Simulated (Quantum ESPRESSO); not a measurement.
## Band extrema and thermoelectric coefficients of Si

How do electrons and holes move in Si? Find the band edges, their curvature and the transport coefficients against doping.

Main program and level: Quantum ESPRESSO 7.5; DFT PBEsol, scalar-relativistic, plane waves, GBRV ultrasoft pseudopotentials.

The experiments to compare with:

For Si, diamond cubic (unstructured n-type silicon wafer, reference for black silicon, 300 K), “Enhanced near-infrared absorber: two-step fabricated structured black silicon and its device application” (2018, pmc:6179974) gives, by absorptance spectroscopy with Tauc analysis: band gap (indirect optical gap from Tauc plot of Kubelka-Munk function) 1.12 eV [Extrapolated Tauc tangent of Kubelka-Munk function at room temperature; phonon-assisted …].

## (1) Set-up

Symmetry: Fd-3m, No. 227, cubic system. Conventional cell: a = 5.431 Å, b = 5.431 Å, c = 5.431 Å, α = 90.00°, β = 90.00°, γ = 90.00°. Nearest to Si lie 4 Si at 2.35 Å.

## (2) A first look on a coarse mesh

A cheap first run: it tells metal from semiconductor and sets the mesh and the occupations of what follows.

probe.in

```
 &control
    calculation='scf',
    prefix='x',
    outdir='./tmp',
    pseudo_dir='./pseudo',
    tprnfor=.true.,
    tstress=.true.,
    verbosity='high',
 /
 &system
    ibrav=0,
    nat=2,
    ntyp=1,
    ecutwfc=40.0,
    ecutrho=240.0,
    occupations='smearing',
    smearing='gaussian',
    degauss=0.01,
 /
 &electrons
    conv_thr=1.0d-07,
    mixing_beta=0.7,
    electron_maxstep=100,
 /
ATOMIC_SPECIES
 Si     28.0850  Si.upf
CELL_PARAMETERS angstrom
     0.000000000    2.715500000    2.715500000
     2.715500000    0.000000000    2.715500000
     2.715500000    2.715500000    0.000000000
ATOMIC_POSITIONS crystal
 Si     0.000000000   0.000000000   0.000000000
 Si     0.250000000   0.250000000   0.250000000
K_POINTS automatic
 6 6 6 0 0 0
```

Command:

```sh
$ OMP_NUM_THREADS=1 mpirun -n 4 pw.x -nk 4 -in probe.in > probe.out
```

What it wrote:

```text
Program PWSCF v.7.5

     This program is part of the open-source Quantum ESPRESSO suite
     for quantum simulation of materials; please cite
         "P. Giannozzi et al., J. Phys.:Condens. Matter 21 395502 (2009);
         "P. Giannozzi et al., J. Phys.:Condens. Matter 29 465901 (2017);
         "P. Giannozzi et al., J. Chem. Phys. 152 154105 (2020);
     in publications or presentations arising from this work. More details at

     Message from routine setup:
     using ibrav=0 with symmetry is DISCOURAGED, use correct ibrav instead

     G-vector sticks info
     --------------------
     sticks:   dense  smooth     PW     G-vecs:    dense   smooth      PW
     Sum         859     583    187                16889     9257    1639

     Using Slab Decomposition

     bravais-lattice index     =            0
     lattice parameter (alat)  =       7.2571  a.u.
     unit-cell volume          =     270.2564 (a.u.)^3
     number of atoms/cell      =            2
     number of atomic types    =            1
     number of electrons       =         8.00
     number of Kohn-Sham states=            8
     kinetic-energy cutoff     =      40.0000  Ry
     charge density cutoff     =     240.0000  Ry
     scf convergence threshold =      1.0E-07
     mixing beta               =       0.7000
     number of iterations used =            8  plain     mixing
     Exchange-correlation= SLA  PW   PSX  PSC
                           (   1   4  10   8   0   0   0)

     celldm(1)=   7.257109  celldm(2)=   0.000000  celldm(3)=   0.000000
     celldm(4)=   0.000000  celldm(5)=   0.000000  celldm(6)=   0.000000

     crystal axes: (cart. coord. in units of alat)
               a(1) = (   0.000000   0.707107   0.707107 )
               a(2) = (   0.707107   0.000000   0.707107 )
               a(3) = (   0.707107   0.707107   0.000000 )

     reciprocal axes: (cart. coord. in units 2 pi/alat)
               b(1) = ( -0.707107  0.707107  0.707107 )
               b(2) = (  0.707107 -0.707107  0.707107 )
               b(3) = (  0.707107  0.707107 -0.707107 )

     PseudoPot. # 1 for Si read from file:
     ./pseudo/Si.upf
     Pseudo is Ultrasoft + core correction, Zval =  4.0
     Using radial grid of  899 points,  6 beta functions with:
                l(1) =   0
                l(2) =   0
                l(3) =   1
                l(4) =   1
                l(5) =   2
                l(6) =   2
     Q(r) pseudized with  8 coefficients,  rinner =    0.900   0.900   0.900
                                                       0.900   0.900

     atomic species   valence    mass     pseudopotential
     Si                4.00    28.08500     Si( 1.00)

     48 Sym. Ops., with inversion, found (24 have fractional translation)

                                    s                        frac. trans.

      isym =  1     identity

 cryst.   s( 1) = (     1          0          0      )
                  (     0          1          0      )
                  (     0          0          1      )

 cart.    s( 1) = (  1.0000000 -0.0000000  0.0000000 )
                  ( -0.0000000  1.0000000  0.0000000 )
                  ( -0.0000000  0.0000000  1.0000000 )

      isym =  2     180 deg rotation - cart. axis [0,0,1]

 cryst.   s( 2) = (     0          1         -1      )
                  (     1          0         -1      )
                  (     0          0         -1      )

 cart.    s( 2) = ( -1.0000000  0.0000000  0.0000000 )
                  (  0.0000000 -1.0000000  0.0000000 )
                  (  0.0000000 -0.0000000  1.0000000 )

      isym =  3     180 deg rotation - cart. axis [0,1,0]

 cryst.   s( 3) = (     0         -1          1      )
                  (     0         -1          0      )
                  (     1         -1          0      )

 cart.    s( 3) = ( -1.0000000 -0.0000000 -0.0000000 )
                  (  0.0000000  1.0000000 -0.0000000 )
                  (  0.0000000  0.0000000 -1.0000000 )

      isym =  4     180 deg rotation - cart. axis [1,0,0]

 cryst.   s( 4) = (    -1          0          0      )
                  (    -1          0          1      )
                  (    -1          1          0      )

 cart.    s( 4) = (  1.0000000  0.0000000 -0.0000000 )
                  ( -0.0000000 -1.0000000 -0.0000000 )
                  ( -0.0000000 -0.0000000 -1.0000000 )

      isym =  5     180 deg rotation - cart. axis [1,1,0]

 cryst.   s( 5) = (    -1          0          1      )    f =( -0.2500000 )
                  (     0         -1          1      )       ( -0.2500000 )
                  (     0          0          1      )       ( -0.2500000 )

 cart.    s( 5) = ( -0.0000000  1.0000000 -0.0000000 )    f =( -0.3535534 )
                  (  1.0000000 -0.0000000 -0.0000000 )       ( -0.3535534 )
                  (  0.0000000 -0.0000000 -1.0000000 )       ( -0.3535534 )

      isym =  6     180 deg rotation - cart. axis [1,-1,0]

 cryst.   s( 6) = (     0         -1          0      )    f =( -0.2500000 )
                  (    -1          0          0      )       ( -0.2500000 )
                  (     0          0         -1      )       ( -0.2500000 )

 cart.    s( 6) = (  0.0000000 -1.0000000 -0.0000000 )    f =( -0.3535534 )
                  ( -1.0000000  0.0000000 -0.0000000 )       ( -0.3535534 )
                  ( -0.0000000  0.0000000 -1.0000000 )       ( -0.3535534 )

      isym =  7      90 deg rotation - cart. axis [0,0,-1]

 cryst.   s( 7) = (     0          1          0      )    f =( -0.2500000 )
                  (     0          1         -1      )       ( -0.2500000 )
                  (    -1          1          0      )       ( -0.2500000 )

 cart.    s( 7) = (  0.0000000  1.0000000  0.0000000 )    f =( -0.3535534 )
                  ( -1.0000000 -0.0000000  0.0000000 )       ( -0.3535534 )
                  ( -0.0000000 -0.0000000  1.0000000 )       ( -0.3535534 )

      isym =  8      90 deg rotation - cart. axis [0,0,1]

 cryst.   s( 8) = (     1          0         -1      )    f =( -0.2500000 )
                  (     1          0          0      )       ( -0.2500000 )
                  (     1         -1          0      )       ( -0.2500000 )

 cart.    s( 8) = ( -0.0000000 -1.0000000  0.0000000 )    f =( -0.3535534 )
                  (  1.0000000  0.0000000  0.0000000 )       ( -0.3535534 )
                  (  0.0000000  0.0000000  1.0000000 )       ( -0.3535534 )

      isym =  9     180 deg rotation - cart. axis [1,0,1]

 cryst.   s( 9) = (    -1          1          0      )    f =( -0.2500000 )
[...]
occupation numbers
     1.0000   0.9984   0.9984   0.9984   0.0000   0.0000   0.0000   0.0000

          k = 0.1179 0.1179-0.1179 (  1167 PWs)   bands (ev):

    -5.4721   3.7538   5.6987   5.6987   8.4405   9.3227   9.3227  11.5466

     occupation numbers
     1.0000   1.0000   1.0000   1.0000   0.0000   0.0000   0.0000   0.0000

          k = 0.2357 0.2357-0.2357 (  1149 PWs)   bands (ev):

    -4.4516   0.7874   5.1471   5.1471   7.8430   9.6061   9.6061  13.8605

     occupation numbers
     1.0000   1.0000   1.0000   1.0000   0.0000   0.0000   0.0000   0.0000

          k =-0.3536-0.3536 0.3536 (  1158 PWs)   bands (ev):

    -3.4863  -0.8608   4.9492   4.9492   7.6164   9.4314   9.4314  13.6699

     occupation numbers
     1.0000   1.0000   1.0000   1.0000   0.0000   0.0000   0.0000   0.0000

          k = 0.2357 0.0000-0.0000 (  1162 PWs)   bands (ev):

    -5.3489   4.1107   4.9462   4.9462   7.7797  10.3764  10.4651  10.4651

     occupation numbers
     1.0000   1.0000   1.0000   1.0000   0.0000   0.0000   0.0000   0.0000

          k = 0.3536 0.1179-0.1179 (  1151 PWs)   bands (ev):

    -4.5303   1.6996   4.1360   4.3910   8.0368  10.1456  10.6111  11.1876

     occupation numbers
     1.0000   1.0000   1.0000   1.0000   0.0000   0.0000   0.0000   0.0000

          k =-0.2357-0.4714 0.4714 (  1153 PWs)   bands (ev):

    -3.3292  -0.4856   3.3454   4.3632   8.1074  10.2050  10.7220  12.4973

     occupation numbers
     1.0000   1.0000   1.0000   1.0000   0.0000   0.0000   0.0000   0.0000

          k =-0.1179-0.3536 0.3536 (  1156 PWs)   bands (ev):

    -3.7182   0.1191   3.0699   4.8477   8.5290  10.2034  10.3293  13.3569

     occupation numbers
     1.0000   1.0000   1.0000   1.0000   0.0000   0.0000   0.0000   0.0000

          k = 0.0000-0.2357 0.2357 (  1147 PWs)   bands (ev):

[...]
occupation numbers
[...]
k = 0.4714 0.0000-0.0000 (  1150 PWs)   bands (ev):

[...]
occupation numbers
[...]
k =-0.1179-0.5893 0.5893 (  1149 PWs)   bands (ev):

[...]
occupation numbers
[...]
k =-0.0000-0.4714 0.4714 (  1141 PWs)   bands (ev):

[...]
occupation numbers
[...]
k =-0.7071 0.0000 0.0000 (  1162 PWs)   bands (ev):

    -1.6762  -1.6762   3.2787   3.2787   6.7483   6.7483  16.2054  16.2054

     occupation numbers
     1.0000   1.0000   1.0000   1.0000   0.0006   0.0006   0.0000   0.0000

          k =-0.2357-0.4714 0.7071 (  1151 PWs)   bands (ev):

    -3.5356   0.5006   2.5362   3.8297   8.9315   9.7689  10.3321  13.1742

     occupation numbers
     1.0000   1.0000   1.0000   1.0000   0.0000   0.0000   0.0000   0.0000

          k =-0.1179-0.3536 0.5893 (  1152 PWs)   bands (ev):

    -2.5420  -0.7076   2.0931   3.3553   9.4179   9.6440  12.1758  12.6087

     occupation numbers
     1.0000   1.0000   1.0000   1.0000   0.0000   0.0000   0.0000   0.0000

          k =-0.7071 0.2357 0.0000 (  1154 PWs)   bands (ev):

    -1.5522  -1.5522   2.4598   2.4598   8.8135   8.8135  12.8535  12.8535

     occupation numbers
     1.0000   1.0000   1.0000   1.0000   0.0000   0.0000   0.0000   0.0000

     the Fermi energy is     6.4372 ev

!    total energy              =     -19.11811408 Ry
     estimated scf accuracy    <          6.4E-09 Ry
     smearing contrib. (-TS)   =      -0.00000218 Ry
     internal energy E=F+TS    =     -19.11811190 Ry

     The total energy is F=E-TS. E is the sum of the following terms:
     one-electron contribution =       5.10760300 Ry
     hartree contribution      =       1.09917292 Ry
     xc contribution           =      -8.52903724 Ry
     ewald contribution        =     -16.79585058 Ry

     convergence has been achieved in   5 iterations

     Forces acting on atoms (cartesian axes, Ry/au):

     atom    1 type  1   force =     0.00000000   -0.00000000    0.00000000
     atom    2 type  1   force =    -0.00000000    0.00000000   -0.00000000
     The non-local contrib.  to forces
     atom    1 type  1   force =     0.00000000   -0.00000000   -0.00000000
     atom    2 type  1   force =     0.00000000    0.00000000   -0.00000000
     The ionic contribution  to forces
     atom    1 type  1   force =     0.00000000    0.00000000    0.00000000
     atom    2 type  1   force =     0.00000000   -0.00000000    0.00000000
     The local contribution  to forces
     atom    1 type  1   force =     0.00000000    0.00000000    0.00000000
     atom    2 type  1   force =     0.00000000   -0.00000000    0.00000000
     The core correction contribution to forces
     atom    1 type  1   force =    -0.00000000   -0.00000000   -0.00000000
     atom    2 type  1   force =    -0.00000000    0.00000000   -0.00000000
     The Hubbard contrib.    to forces
     atom    1 type  1   force =     0.00000000    0.00000000    0.00000000
     atom    2 type  1   force =     0.00000000    0.00000000    0.00000000
     The SCF correction term to forces
     atom    1 type  1   force =    -0.00000000   -0.00000000   -0.00000000
     atom    2 type  1   force =     0.00000000   -0.00000000    0.00000000

     Total force =     0.000000     Total SCF correction =     0.000000

     Computing stress (Cartesian axis) and pressure

          total   stress  (Ry/bohr**3)                   (kbar)     P=        1.32
   0.00000897   0.00000000  -0.00000000            1.32        0.00       -0.00
   0.00000000   0.00000897   0.00000000            0.00        1.32        0.00
   0.00000000  -0.00000000   0.00000897            0.00       -0.00        1.32

     kinetic stress (kbar)   2193.30      0.00      0.00
                                0.00   2193.30      0.00
                                0.00      0.00   2193.30

     local   stress (kbar)   -288.74      0.00      0.00
                                0.00   -288.74      0.00
                                0.00      0.00   -288.74

     nonloc. stress (kbar)   1939.71     -0.00     -0.00
                               -0.00   1939.71     -0.00
                               -0.00     -0.00   1939.71

     hartree stress (kbar)    199.43      0.00      0.00
                                0.00    199.43     -0.00
                                0.00     -0.00    199.43

     exc-cor stress (kbar)    993.65      0.00     -0.00
                                0.00    993.65     -0.00
                               -0.00     -0.00    993.65

     corecor stress (kbar)  -1988.62     -0.00      0.00
                               -0.00  -1988.62      0.00
                                0.00      0.00  -1988.62

     ewald   stress (kbar)  -3047.42     -0.00     -0.00
                               -0.00  -3047.42      0.00
                               -0.00      0.00  -3047.42

     hubbard stress (kbar)      0.00      0.00      0.00
                                0.00      0.00      0.00
                                0.00      0.00      0.00

     DFT-D   stress (kbar)      0.00      0.00      0.00
[...]
XDM     stress (kbar)      0.00      0.00      0.00
[...]
dft-nl  stress (kbar)      0.00      0.00      0.00
                                0.00      0.00      0.00
                                0.00      0.00      0.00

     TS-vdW  stress (kbar)      0.00      0.00      0.00
                                0.00      0.00      0.00
                                0.00      0.00      0.00

     MDB     stress (kbar)      0.00      0.00      0.00
                                0.00      0.00      0.00
                                0.00      0.00      0.00

     3D-RISM stress (kbar)      0.00      0.00      0.00
                                0.00      0.00      0.00
                                0.00      0.00      0.00

     Writing all to output data dir ./tmp/x.save/ :
     XML data file, charge density, pseudopotentials, collected wavefunctions

   JOB DONE.
```

It took 1.6 s on 4 MPI ranks of Arm Neoverse V1, shared host; peak memory 0.08 GiB.

Numbers from this step:

```yaml
free_energy: -260.1152 eV
energy_per_atom: -130.0576 eV
volume_per_atom: 20.02 Å³
pressure: 0.132 GPa
gap_on_the_ground_state_mesh: 0.5940 eV
```

The cell starts near rest (0.1 GPa), and the mesh shows a gap of 0.59 eV.

[end of part 1 of 5]

[Launcher and loader lines and one remark on files are left out of these logs.]

[Logs are printed without paths, hosts, clocks, repeated set-up lines and the standing remarks that a program may print on its own settings, such as how far it seeks lower states.]

[Hosts, paths, dates, database ids (printed as entryN), source tags and the programs' standing remarks are cut or masked in the printed files.]
